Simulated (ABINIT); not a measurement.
# Quasiparticle gap of PbI2 (P-3m1) in ABINIT, part 2 of 3

Aim: the G0W0 gap of PbI2 (P-3m1) on PBE, step by step.

ABINIT 10.8.3; PBE and many-body steps on it, plane waves. Known limits of the many-body steps: not at the basis limit; no spin-orbit coupling; coarse k mesh.

So far. Step 2 (Ground state): The gap is direct, at (0.000, 0.000, 0.500).

### 3. Bands along the symmetry lines

Level of this step: DFT, PBE, plane waves, norm-conserving pseudopotentials (ABINIT).

The cheap functional maps the bands first; the places of the edges decide which points the dearer methods must see.

run.abi reads:

```
acell 3*1.0 Angstrom
rprim 
  4.554999999978 0.000000000005 0.000000000000
  -2.277499999993 3.944745714217 0.000000000000
  0.000000000000 0.000000000000 6.977000000000
ntypat 2
znucl 82 53
natom 3
typat 1 2 2
xred 
  0.000000000000 0.000000000000 0.000000000000
  0.333333333333 0.666666666667 0.265000000000
  0.666666666667 0.333333333333 0.735000000000
pp_dirpath "pseudos"
pseudos "Pb.upf, I.upf"
ecut 34
iscf -2
irdden 1
kptopt 0
nkpt 75
kpt 
  0.00000000 0.00000000 0.00000000
  0.06250000 0.00000000 0.00000000
  0.12500000 0.00000000 0.00000000
  0.18750000 0.00000000 0.00000000
  0.25000000 0.00000000 0.00000000
  0.31250000 0.00000000 0.00000000
  0.37500000 0.00000000 0.00000000
  0.43750000 0.00000000 0.00000000
  0.50000000 0.00000000 0.00000000
  0.47916667 0.04166667 0.00000000
  0.45833333 0.08333333 0.00000000
  0.43750000 0.12500000 0.00000000
  0.41666666 0.16666666 0.00000000
  0.39583333 0.20833333 0.00000000
  0.37500000 0.25000000 0.00000000
  0.35416666 0.29166666 0.00000000
  0.33333333 0.33333333 0.00000000
  0.29166666 0.29166666 0.00000000
  0.25000000 0.25000000 0.00000000
  0.20833333 0.20833333 0.00000000
  0.16666666 0.16666666 0.00000000
  0.12500000 0.12500000 0.00000000
  0.08333333 0.08333333 0.00000000
  0.04166667 0.04166667 0.00000000
  0.00000000 0.00000000 0.00000000
  0.00000000 0.00000000 0.06250000
  0.00000000 0.00000000 0.12500000
  0.00000000 0.00000000 0.18750000
  0.00000000 0.00000000 0.25000000
  0.00000000 0.00000000 0.31250000
  0.00000000 0.00000000 0.37500000
  0.00000000 0.00000000 0.43750000
  0.00000000 0.00000000 0.50000000
  0.06250000 0.00000000 0.50000000
  0.12500000 0.00000000 0.50000000
  0.18750000 0.00000000 0.50000000
  0.25000000 0.00000000 0.50000000
  0.31250000 0.00000000 0.50000000
  0.37500000 0.00000000 0.50000000
  0.43750000 0.00000000 0.50000000
  0.50000000 0.00000000 0.50000000
  0.47916667 0.04166667 0.50000000
  0.45833333 0.08333333 0.50000000
  0.43750000 0.12500000 0.50000000
  0.41666666 0.16666666 0.50000000
  0.39583333 0.20833333 0.50000000
  0.37500000 0.25000000 0.50000000
  0.35416666 0.29166666 0.50000000
  0.33333333 0.33333333 0.50000000
  0.29166666 0.29166666 0.50000000
  0.25000000 0.25000000 0.50000000
  0.20833333 0.20833333 0.50000000
  0.16666666 0.16666666 0.50000000
  0.12500000 0.12500000 0.50000000
  0.08333333 0.08333333 0.50000000
  0.04166667 0.04166667 0.50000000
  0.00000000 0.00000000 0.50000000
  0.50000000 0.00000000 0.50000000
  0.50000000 0.00000000 0.43750000
  0.50000000 0.00000000 0.37500000
  0.50000000 0.00000000 0.31250000
  0.50000000 0.00000000 0.25000000
  0.50000000 0.00000000 0.18750000
  0.50000000 0.00000000 0.12500000
  0.50000000 0.00000000 0.06250000
  0.50000000 -0.00000000 0.00000000
  0.33333333 0.33333333 0.50000000
  0.33333333 0.33333333 0.43750000
  0.33333333 0.33333333 0.37500000
  0.33333333 0.33333333 0.31250000
  0.33333333 0.33333333 0.25000000
  0.33333333 0.33333333 0.18750000
  0.33333333 0.33333333 0.12500000
  0.33333333 0.33333333 0.06250000
  0.33333333 0.33333333 0.00000000
istwfk *1
nband 43
nbdbuf 2
tolwfr 1e-08
nstep 40
prtwf 0
prtvol 0
indata_prefix "in"
outdata_prefix "out"
tmpdata_prefix "tmp"
```

Run with:

```
> OMP_NUM_THREADS=1 mpirun -n 8 abinit run.abi > log
```

Numbers of over 12 decimals in the logs are rounded to 6 here.

The program printed:

```text
.Version 10.8.3 of ABINIT. v10.8.2 released Aug 2026.

 Symmetries : space group P-3 m 1 (#164); Bravais hP (primitive hexag.)
[... echo of the input left out ...]
== DATASET  1 ==================================================================
-   mpi_nproc: 8, omp_nthreads: 1 (-1 if OMP is not activated)

--- !DatasetInfo
iteration_state: {dtset: 1, }
dimensions: {natom: 3, nkpt: 75, mband: 43, nsppol: 1, nspinor: 1, nspden: 1, mpw: 8051, }
cutoff_energies: {ecut:  34.0, pawecutdg:  -1.0, }
electrons: {nelect:   7.20000000E+01, charge:   0.00000000E+00, occopt:   1.00000000E+00, tsmear:   1.00000000E-02, }

 Real(R)+Recip(G) space primitive vectors, cartesian coordinates (Bohr,Bohr^-1):
 R(1)=  8.6077025  0.0000000  0.0000000  G(1)=  0.1161750  0.0670737  0.0000000
 R(2)= -4.3038513  7.4544890  0.0000000  G(2)=  0.0000000  0.1341474  0.0000000
 R(3)=  0.0000000  0.0000000 13.1846192  G(3)=  0.0000000  0.0000000  0.0758460
 Unit cell volume ucvol=  8.4600459E+02 bohr^3
 Angles (23,13,12)=  9.00000000E+01  9.00000000E+01  1.20000000E+02 degrees

 getcut: wavevector=  0.0000  0.0000  0.0000  ngfft=  48  48  72
         ecut(hartree)=     34.000   => boxcut(ratio)=   2.08046

--- Pseudopotential description ------------------------------------------------
- Pb Generated using ONCVPSP code by D. R. Hamann
- 82.00000  22.00000  220131                  znucl, zion, pspdat
12 -101130 3 -1 1692                          pspcod,pspxc,lmax,lloc,mmax
     nproj     2     2     2     1
  pspatm : epsatm=   27.21822286
         --- l  ekb(1:nproj) -->
             0   15.655587    1.914583
             1    7.187683    1.168328
             2    3.424574    0.432546
             3    9.337611
 pspatm: atomic psp has been read  and splines computed

- I Generated using ONCVPSP code by D. R. Hamann
- 53.00000  25.00000  220131                  znucl, zion, pspdat
12 -101130 3 -1 1188                          pspcod,pspxc,lmax,lloc,mmax
     nproj     2     2     2     2
  pspatm : epsatm=   25.72445091
         --- l  ekb(1:nproj) -->
[...]
pspatm: atomic psp has been read  and splines computed

--------------------------------------------------------------------------------

================================================================================
 prteigrs : about to open file out_EIG
 Non-SCF case, kpt    1 (  0.00000  0.00000  0.00000), residuals and eigenvalues=
  8.42E-09  7.67E-09  6.80E-09  2.50E-09  5.55E-09  3.16E-09  7.14E-09  3.06E-09
  5.74E-09  5.17E-09  3.42E-09  6.36E-09  6.52E-09  3.13E-09  4.22E-09  2.12E-09
  3.15E-09  1.76E-09  3.07E-09  6.95E-09  1.49E-09  8.28E-09  6.11E-09  8.71E-09
[...]
-6.2912E+00 -6.2912E+00 -4.9632E+00 -4.3328E+00 -4.3328E+00 -4.3327E+00
 -4.3327E+00 -4.3327E+00 -4.3327E+00 -2.8205E+00 -2.8204E+00 -2.8204E+00
 -1.4620E+00 -1.4620E+00 -1.4620E+00 -1.4610E+00 -1.4610E+00 -1.4605E+00
[...]
4.3991E-01
 Non-SCF case, kpt    3 (  0.12500  0.00000  0.00000), residuals and eigenvalues=
[...]
4.4198E-01
[...]
Non-SCF case, kpt   74 (  0.33333  0.33333  0.06250), residuals and eigenvalues=
[...]
4.8474E-01
 Non-SCF case, kpt   75 (  0.33333  0.33333  0.00000), residuals and eigenvalues=
[...]
5.3294E-02  5.3294E-02  6.0739E-02  8.6482E-02  8.6482E-02  1.2048E-01
  3.0444E-01  3.0444E-01  3.1484E-01  3.8340E-01  4.1121E-01  4.1121E-01
  4.8421E-01

--- !ResultsGS
iteration_state: {dtset: 1, }
comment   : Summary of ground state results
lattice_vectors:
- [  8.6077025,   0.0000000,   0.0000000, ]
- [ -4.3038513,   7.4544890,   0.0000000, ]
- [  0.0000000,   0.0000000,  13.1846192, ]
lattice_lengths: [   8.60770,    8.60770,   13.18462, ]
lattice_angles: [ 90.000,  90.000, 120.000, ] # degrees, (23, 13, 12)
lattice_volume:   8.4600459E+02
convergence: {deltae:  0.000E+00, res2:  0.000E+00, residm:  9.999E-09, diffor:  0.000E+00, }
etotal    :  -8.34905228E+02
entropy   :   0.00000000E+00
fermie    :   1.45798531E-01
cartesian_stress_tensor: null
pressure_GPa: null
xred      :
- [  0.0000E+00,   0.0000E+00,   0.0000E+00, Pb]
- [  3.3333E-01,   6.6667E-01,   2.6500E-01,  I]
- [  6.6667E-01,   3.3333E-01,   7.3500E-01,  I]
cartesian_forces: null
force_length_stats: {min: null, max: null, mean: null, }

 Integrated electronic density in atomic spheres:
 ------------------------------------------------
 Atom  Sphere_radius  Integrated_density
[...]
================================================================================

 ----iterations are completed or convergence reached----

 Mean square residual over all n,k,spin=   49.741E-10; max=  99.993E-10
 reduced coordinates (array xred) for    3 atoms
[...]
cartesian coordinates (angstrom) at end:
    1      0.000000     0.000000     0.000000
    2     -2.67e-12     2.629830     1.848905
    3      2.277500     1.314915     5.128095
 length scales=  1.889726125908  1.889726125908  1.889726125908 bohr
              =  1.000000000000  1.000000000000  1.000000000000 angstroms
 prteigrs : about to open file out_EIG
 Eigenvalues (hartree) for nkpt=  75  k points:
 kpt#   1, nband= 43, wtk=  1.00000, kpt=  0.0000  0.0000  0.0000 (reduced coord)
[...]
kpt#   2, nband= 43, wtk=  1.00000, kpt=  0.0625  0.0000  0.0000 (reduced coord)
[...]
kpt#   3, nband= 43, wtk=  1.00000, kpt=  0.1250  0.0000  0.0000 (reduced coord)
[...]
kpt#  74, nband= 43, wtk=  1.00000, kpt=  0.3333  0.3333  0.0625 (reduced coord)
[...]
0.41194    0.41194    0.48474
 kpt#  75, nband= 43, wtk=  1.00000, kpt=  0.3333  0.3333  0.0000 (reduced coord)
[...]
-0.44567   -0.44567   -0.44558   -0.27394   -0.27394   -0.12938    0.05329    0.05329
   0.06074    0.08648    0.08648    0.12048    0.30444    0.30444    0.31484    0.38340
   0.41121    0.41121    0.48421

== END DATASET(S) ==============================================================
================================================================================

 -outvars: echo values of variables after computation  --------
            nband          43
             nkpt          75
          spgroup         164
 [... the other variables as echoed above ...]

 Calculation completed.
```

Elapsed: 1.7 min, on 8 MPI ranks of AMD EPYC 7R43, shared host; peak memory 1.1 GiB; 14 min of CPU time.

This step gave:

```
gap                        : 2.233 eV
k of the valence top       : 0, 0, 0.5
k of the conduction bottom : 0, 0, 0.5
least direct gap           : 2.233 eV
```

The gap is 2.233 eV, as in the run before at this level.

The electronic bands at the labelled points (eV, zero at the top of the highest filled band):

```
    point  band 33  band 34  band 35  band 36  band 37  band 38  band 39  band 40
        Γ    -1.02    -0.93    -0.93    -0.71     2.48     3.38     3.38     6.42
  halfway    -1.71    -0.76    -0.73    -0.23     2.85     3.65     3.75     5.90
        M    -2.09    -1.56    -0.78    -0.38     2.89     3.72     4.76     5.13
  halfway    -2.29    -1.50    -1.30    -0.50     3.61     3.98     4.69     5.60
        K    -2.31    -1.61    -1.61    -0.69     4.32     4.32     4.60     6.47
  halfway    -1.38    -1.31    -0.73    -0.27     3.35     3.54     3.87     6.18
        Γ    -1.02    -0.93    -0.93    -0.71     2.48     3.38     3.38     6.42
  halfway    -1.11    -0.82    -0.82    -0.27     2.36     3.28     3.28     6.56
        A    -1.16    -0.76    -0.76     0.00     2.23     3.19     3.19     6.47
  halfway    -1.54    -1.35    -0.97    -0.44     3.17     3.79     4.03     6.12
        L    -1.73    -1.34    -1.14    -0.66     3.25     3.77     4.17     5.85
  halfway    -2.20    -0.93    -0.85    -0.39     3.39     3.70     3.99     6.40
        H    -2.66    -0.77    -0.77    -0.08     3.39     3.39     4.19     7.10
  halfway    -1.77    -1.18    -1.07    -0.21     3.19     3.89     4.07     6.21
        A    -1.16    -0.76    -0.76     0.00     2.23     3.19     3.19     6.47
jump to L    -1.73    -1.34    -1.14    -0.66     3.25     3.77     4.17     5.85
  halfway    -2.00    -1.13    -0.95    -0.73     3.12     3.94     4.19     5.47
        M    -2.09    -1.56    -0.78    -0.38     2.89     3.72     4.76     5.13
jump to H    -2.66    -0.77    -0.77    -0.08     3.39     3.39     4.19     7.10
  halfway    -2.51    -1.16    -1.16    -0.37     3.84     3.84     4.40     6.70
        K    -2.31    -1.61    -1.61    -0.69     4.32     4.32     4.60     6.47
```

### 4. Empty states on the mesh, 3×3×2 mesh, 925 bands

The sums over transitions need many empty states on a uniform mesh; this step solves for them.

run.abi reads:

```
acell 3*1.0 Angstrom
rprim 
  4.554999999978 0.000000000005 0.000000000000
  -2.277499999993 3.944745714217 0.000000000000
  0.000000000000 0.000000000000 6.977000000000
ntypat 2
znucl 82 53
natom 3
typat 1 2 2
xred 
  0.000000000000 0.000000000000 0.000000000000
  0.333333333333 0.666666666667 0.265000000000
  0.666666666667 0.333333333333 0.735000000000
pp_dirpath "pseudos"
pseudos "Pb.upf, I.upf"
ecut 34
ngkpt 3 3 2
nshiftk 1
shiftk 0 0 0
kptopt 1
chksymbreak 0
iscf -2
irdden 1
istwfk *1
nband 925
nbdbuf 84
tolwfr 1e-09
nstep 60
prtvol 0
indata_prefix "in"
outdata_prefix "out"
tmpdata_prefix "tmp"
```

The program printed:

```text
.Version 10.8.3 of ABINIT. v10.8.2 released Aug 2026.

 Symmetries : space group P-3 m 1 (#164); Bravais hP (primitive hexag.)
[... echo of the input left out ...]
== DATASET  1 ==================================================================
-   mpi_nproc: 8, omp_nthreads: 1 (-1 if OMP is not activated)
-    --> not optimal distribution: autoparal keyword recommended in input file <--

--- !DatasetInfo
iteration_state: {dtset: 1, }
dimensions: {natom: 3, nkpt: 6, mband: 925, nsppol: 1, nspinor: 1, nspden: 1, mpw: 8051, }
cutoff_energies: {ecut:  34.0, pawecutdg:  -1.0, }
electrons: {nelect:   7.20000000E+01, charge:   0.00000000E+00, occopt:   1.00000000E+00, tsmear:   1.00000000E-02, }

 Real(R)+Recip(G) space primitive vectors, cartesian coordinates (Bohr,Bohr^-1):
 R(1)=  8.6077025  0.0000000  0.0000000  G(1)=  0.1161750  0.0670737  0.0000000
 R(2)= -4.3038513  7.4544890  0.0000000  G(2)=  0.0000000  0.1341474  0.0000000
 R(3)=  0.0000000  0.0000000 13.1846192  G(3)=  0.0000000  0.0000000  0.0758460
 Unit cell volume ucvol=  8.4600459E+02 bohr^3
 Angles (23,13,12)=  9.00000000E+01  9.00000000E+01  1.20000000E+02 degrees

 getcut: wavevector=  0.0000  0.0000  0.0000  ngfft=  48  48  72
         ecut(hartree)=     34.000   => boxcut(ratio)=   2.08046

--- Pseudopotential description ------------------------------------------------
- Pb Generated using ONCVPSP code by D. R. Hamann
- 82.00000  22.00000  220131                  znucl, zion, pspdat
12 -101130 3 -1 1692                          pspcod,pspxc,lmax,lloc,mmax
     nproj     2     2     2     1
  pspatm : epsatm=   27.21822286
         --- l  ekb(1:nproj) -->
             0   15.655587    1.914583
             1    7.187683    1.168328
             2    3.424574    0.432546
             3    9.337611
 pspatm: atomic psp has been read  and splines computed

- I Generated using ONCVPSP code by D. R. Hamann
- 53.00000  25.00000  220131                  znucl, zion, pspdat
12 -101130 3 -1 1188                          pspcod,pspxc,lmax,lloc,mmax
     nproj     2     2     2     2
  pspatm : epsatm=   25.72445091
         --- l  ekb(1:nproj) -->
[...]
pspatm: atomic psp has been read  and splines computed

--------------------------------------------------------------------------------

================================================================================
 prteigrs : about to open file out_EIG
 Non-SCF case, kpt    1 (  0.00000  0.00000  0.00000), residuals and eigenvalues=
  5.34E-10  6.76E-10  3.97E-11  9.79E-11  9.32E-11  8.31E-11  7.85E-11  8.45E-11
  7.76E-11  6.45E-10  7.04E-10  8.75E-10  5.47E-10  4.02E-10  4.66E-10  4.80E-10
  7.97E-10  7.09E-10  7.01E-10  5.54E-10  3.03E-10  5.35E-10  2.87E-10  3.77E-10
[...]
1.09E-03  1.93E-03  1.92E-03  1.15E-03  1.52E-03
 -6.2912E+00 -6.2912E+00 -4.9632E+00 -4.3328E+00 -4.3328E+00 -4.3327E+00
 -4.3327E+00 -4.3327E+00 -4.3327E+00 -2.8205E+00 -2.8204E+00 -2.8204E+00
 -1.4620E+00 -1.4620E+00 -1.4620E+00 -1.4610E+00 -1.4610E+00 -1.4605E+00
[...]
7.5586E+00  7.5609E+00  7.5615E+00  7.5694E+00  7.5741E+00  7.5768E+00
  7.5913E+00  7.5928E+00  7.5998E+00  7.6056E+00  7.6185E+00  7.6310E+00
  7.6374E+00
 prteigrs : prtvol=0 or 1, do not print more k-points.

--- !ResultsGS
iteration_state: {dtset: 1, }
comment   : Summary of ground state results
lattice_vectors:
- [  8.6077025,   0.0000000,   0.0000000, ]
- [ -4.3038513,   7.4544890,   0.0000000, ]
- [  0.0000000,   0.0000000,  13.1846192, ]
lattice_lengths: [   8.60770,    8.60770,   13.18462, ]
lattice_angles: [ 90.000,  90.000, 120.000, ] # degrees, (23, 13, 12)
lattice_volume:   8.4600459E+02
convergence: {deltae:  0.000E+00, res2:  0.000E+00, residm:  9.971E-10, diffor:  0.000E+00, }
etotal    :  -8.34905228E+02
entropy   :   0.00000000E+00
fermie    :   1.45798531E-01
cartesian_stress_tensor: null
pressure_GPa: null
xred      :
- [  0.0000E+00,   0.0000E+00,   0.0000E+00, Pb]
- [  3.3333E-01,   6.6667E-01,   2.6500E-01,  I]
- [  6.6667E-01,   3.3333E-01,   7.3500E-01,  I]
cartesian_forces: null
force_length_stats: {min: null, max: null, mean: null, }

 Integrated electronic density in atomic spheres:
 ------------------------------------------------
 Atom  Sphere_radius  Integrated_density
[...]
================================================================================

 ----iterations are completed or convergence reached----

 Mean square residual over all n,k,spin=   32.907E-11; max=  99.708E-11
 reduced coordinates (array xred) for    3 atoms
[...]
0.333333333333      0.666666666667      0.265000000000
       0.666666666667      0.333333333333      0.735000000000

 cartesian coordinates (angstrom) at end:
    1      0.000000     0.000000     0.000000
    2     -2.67e-12     2.629830     1.848905
    3      2.277500     1.314915     5.128095
 length scales=  1.889726125908  1.889726125908  1.889726125908 bohr
              =  1.000000000000  1.000000000000  1.000000000000 angstroms
 prteigrs : about to open file out_EIG
 Eigenvalues (hartree) for nkpt=   6  k points:
 kpt#   1, nband=925, wtk=  0.05556, kpt=  0.0000  0.0000  0.0000 (reduced coord)
[...]
7.52635    7.53187    7.53193    7.53577    7.53985    7.55294    7.55790    7.55822
   7.55857    7.56093    7.56147    7.56944    7.57407    7.57682    7.59134    7.59279
   7.59980    7.60562    7.61846    7.63100    7.63738
 prteigrs : prtvol=0 or 1, do not print more k-points.

== END DATASET(S) ==============================================================
================================================================================

 -outvars: echo values of variables after computation  --------
            nband         925
             nkpt           6
          spgroup         164
 [... the other variables as echoed above ...]

 Calculation completed.
```

Run time: 22 min. Hardware: 8 MPI ranks; peak memory 1.7 GiB; 3 h of CPU time.

This step gave:

```yaml
gap: 2.233 eV
k_of_the_valence_top: 0, 0, 0.5
k_of_the_conduction_bottom: 0, 0, 0.5
least_direct_gap: 2.233 eV
k_points_computed: 6
lowest_point_of_the_top_converged_band_above_the_valence_top: 190.6005 eV
```

On this mesh the gap is 2.233 eV.

[end of part 2 of 3]

[Paths, hosts, dates, memory and timing lines, banners, echoed tables and standing remarks are left out of the program output.]

[Logs are printed without paths, hosts, clocks, repeated set-up lines and the standing remarks that a program may print on its own settings, such as how far it seeks lower states.]

[Runs of the session that timed out or met a known fault of the program may be left out.]

[Hosts, paths, dates, database ids (printed as entryN), source tags and the programs' standing remarks are cut or masked in the printed files.]

[G0W0 gaps are taken among the corrected bands and points alone; a level outside them can change the order at an edge.]

[Where the unnamed code stands beside ABINIT at settings called matched, ABINIT's density can come from a denser mesh and the files from another edition; pairs whose starting gaps differed by over 0.03 eV were left out, so agreement reads better than it is.]
